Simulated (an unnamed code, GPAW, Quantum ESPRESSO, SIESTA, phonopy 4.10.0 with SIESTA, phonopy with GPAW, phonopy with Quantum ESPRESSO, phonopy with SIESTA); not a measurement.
# TaC (Fm-3m): zone-centre modes from displaced atoms, part 2 of 2

Is this structure of TaC (Fm-3m) stable at the zone centre, and do the programs agree?

Quantum ESPRESSO 7.5; DFT LDA, plane waves, GBRV ultrasoft pseudopotentials (first level; the others are named where they enter).

So far, highest optical zone-centre mode (no LO-TO term) (cm⁻¹): step 5 (from forces to phonons, Quantum ESPRESSO LDA (own cell)) 573; step 8 (force constants by phonopy, GPAW LDA (own cell)) 568.

The database entry behind the starting cell differs from later determinations by our own check (0.1 to 0.3 % short, probably kX units), so it need not match the best structure at ambient conditions.

## 11. Forces on displaced atoms, SIESTA LDA DZP (own cell)

The input, forces.py:

```python
import os
import numpy as np
from ase.io import read, write
from ase.units import Rydberg
from ase.calculators.siesta import Siesta
from ase.calculators.siesta.parameters import Species
from glob import glob

def calculator(label):
    return Siesta(label='siesta', directory=label, command='mpirun -n 4 siesta < PREFIX.fdf > PREFIX.out', xc='PW92', basis_set='DZP',
                  energy_shift=0.005 * Rydberg, mesh_cutoff=800 * Rydberg, spin='non-polarized', pseudo_path=os.path.abspath('pseudo'), symlink_pseudos=True,
                  species=[Species(symbol=e, basis_set='DZP', pseudopotential=e + '.psml') for e in ['Ta', 'C']],
                  fdf_arguments={'kgrid.MonkhorstPack': ['16 0 0 0.0', '0 16 0 0.0', '0 0 16 0.0'], 'SCF.DM.Tolerance': 1e-6, 'MaxSCFIterations': 200, 'SCF.MustConverge': True,
                                 'ElectronicTemperature': '0.1 eV', 'SCF.Mixer.Weight': 0.2, 'SCF.Mixer.History': 8, 'Diag.ParallelOverK': True,
                                 'Grid.CellSampling': ['0.5 0.5 0.0', '0.5 0.0 0.5', '0.0 0.5 0.5']})

forces = []
for name in sorted(glob('POSCAR-*')):
    atoms = read(name, format='vasp')
    atoms.calc = calculator(name.replace('POSCAR', 'disp'))
    forces.append(atoms.get_forces())
    print(name, 'energy', round(atoms.get_potential_energy(), 6), 'eV  largest force', round(float(abs(forces[-1]).max()), 5), 'eV/A', flush=True)
np.save('forces.npy', np.array(forces))
```

The input, POSCAR:

```
Ta C 
 1.0000000000000000
     0.0000000000000000    2.2123594000000004    2.2123594000000004
     2.2123594000000000    0.0000000000000000    2.2123594000000004
     2.2123594000000000    2.2123594000000004    0.0000000000000000
 Ta  C  
   1   1
Direct
  0.0000000000000000  0.0000000000000000  0.0000000000000000
  0.5000000000000000  0.5000000000000000  0.5000000000000000
```

The input, displace.py:

```python
import phonopy
from phonopy.interface.calculator import read_crystal_structure, write_supercells_with_displacements

cell, info = read_crystal_structure('POSCAR', interface_mode='vasp')
ph = phonopy.Phonopy(cell, supercell_matrix=[1, 1, 1], primitive_matrix='P')
ph.generate_displacements(distance=0.02)
write_supercells_with_displacements('vasp', ph.supercell, ph.supercells_with_displacements)
ph.save('phonopy_disp.yaml')
print(len(ph.supercells_with_displacements), 'displaced supercells of', len(ph.supercell), 'atoms')
```

Started as:

```bash
python displace.py
python forces.py
```

Numbers from this step:

- net force left over, by displaced cell: 7.30e-4, 3.60e-4 eV/Å

The largest force component is 0.19 eV/Å.

## 12. From forces to phonons, SIESTA LDA DZP (own cell)

The input, phonons.py:

```python
import numpy as np
import phonopy

ph = phonopy.load('phonopy_disp.yaml', produce_fc=False, is_nac=False)
f = np.load('forces.npy')
ph.forces = f - f.mean(axis=1, keepdims=True)
ph.produce_force_constants()
ph.symmetrize_force_constants()
ph.run_qpoints([[0, 0, 0]])
print('THz', np.round(ph.qpoints.frequencies[0], 3))
ph.set_irreps([0, 0, 0], degeneracy_tolerance=0.05)
ph.show_irreps()
```

Started as:

```bash
python phonons.py
```

Numbers from this step:

| Quantity | Value |
| --- | --- |
| highest optical zone-centre mode (no LO-TO term) | 562.9 cm⁻¹ |
| lowest optical zone-centre mode | 562.9 cm⁻¹ |

No LO-TO term; unit eigenvectors of the mass-weighted matrix. The modes at Γ (shares of kinetic energy by element, %):

| mode | frequency (cm⁻¹) | symmetry | Ta % | C % |
| --- | --- | --- | --- | --- |
| 1 | 0.0 | T1u | 94 | 6 |
| 2 | 0.0 | T1u | 94 | 6 |
| 3 | 0.0 | T1u | 94 | 6 |
| 4 | 562.9 | T1u | 6 | 94 |
| 5 | 562.9 | T1u | 6 | 94 |
| 6 | 562.9 | T1u | 6 | 94 |

The highest optical mode goes from 573 cm⁻¹ in the first level to 563 cm⁻¹, in a cell 0.7 % larger, which alone would push it that way.

## 13. Side by side: Quantum ESPRESSO LDA GBRV ultrasoft 45 (own cell) and SIESTA LDA DZP (own cell)

Worked out from the results:

- root-mean-square difference: 10.52 cm⁻¹
- largest difference: 10.52 cm⁻¹

Optical modes, paired by symmetry label. Frequencies side by side, by row:

| q (reciprocal lattice) | mode | Quantum ESPRESSO LDA GBRV ultrasoft 45 (own cell) (cm⁻¹) | SIESTA LDA DZP (own cell) (cm⁻¹) |
| --- | --- | --- | --- |
| 0 0 0 | 4 | 573.4 | 562.9 |
| 0 0 0 | 5 | 573.4 | 562.9 |
| 0 0 0 | 6 | 573.4 | 562.9 |

The largest difference on the solved modes is 10.5 cm⁻¹, 1.8 % of the first level's highest frequency, on a mode that goes from 573 to 563 cm⁻¹.

## 14. All levels side by side

Results are set side by side.

Optical modes at the zone centre, no LO-TO term. Levels:

| level | volume (Å³/atom) | highest (cm⁻¹) | median (cm⁻¹) | lowest optical (cm⁻¹) | imaginary modes |
| --- | --- | --- | --- | --- | --- |
| Quantum ESPRESSO LDA GBRV ultrasoft 45 (own cell) | 10.76 | 573.4 | 573.4 | 573.4 | 0 |
| GPAW LDA 650 (own cell) | 10.72 | 567.9 | 567.9 | 567.9 | 0 |
| SIESTA LDA DZP (own cell) | 10.83 | 562.9 | 562.9 | 562.9 | 0 |

The highest mode spans 562.9 to 573.4 cm⁻¹ over the rows.

## 15. What came out

* space group after relaxation: Fm-3m
* highest and lowest optical mode, Quantum ESPRESSO LDA GBRV ultrasoft 45 (own cell): 573 and 573 cm⁻¹
* highest and lowest optical mode, GPAW LDA 650 (own cell): 568 and 568 cm⁻¹
* highest and lowest optical mode, SIESTA LDA DZP (own cell): 563 and 563 cm⁻¹
* highest optical zone-centre mode (no LO-TO term) (first level): 573.4 cm⁻¹

**Reading.** With Quantum ESPRESSO LDA the optical modes of TaC at the zone centre lie at 573 cm⁻¹, so it is stable at Γ. Each in its own relaxed cell, GPAW LDA 650 misses Quantum ESPRESSO LDA GBRV ultrasoft 45 by 0.95 %, and SIESTA LDA DZP, the farthest, misses it by 1.8 % of its highest frequency (root mean square). GPAW LDA 650 (own cell) and SIESTA LDA DZP (own cell) stand 0.88 % apart by the same measure. No row of the table has an imaginary mode at the zone centre; other wavevectors were not solved. These are harmonic frequencies at zero temperature: anharmonic shifts and linewidths and thermal expansion are left out. Spin-orbit coupling is left out, which can matter for the heavy elements here. In a metal the frequencies hang on the k mesh and the smearing, most of all near Kohn anomalies. The runs are without spin polarisation, although the cell has an odd electron count or an open d or f shell, so a magnetic state was not tested. The unnamed code's run uses PAW files made for PBE under another functional. The electrons are smeared by 0.1 eV in the forces, which acts like an electron temperature; in a metal or semimetal, modes can move by several per cent with it and with the k mesh.

[Host names and launcher messages were left out of these logs when they were recorded.]

[Logs are printed without paths, hosts, clocks, repeated set-up lines and the standing remarks that a program may print on its own settings, such as how far it seeks lower states.]

[Hosts, paths, dates, database ids (printed as entryN), source tags and the programs' standing remarks are cut or masked in the printed files.]
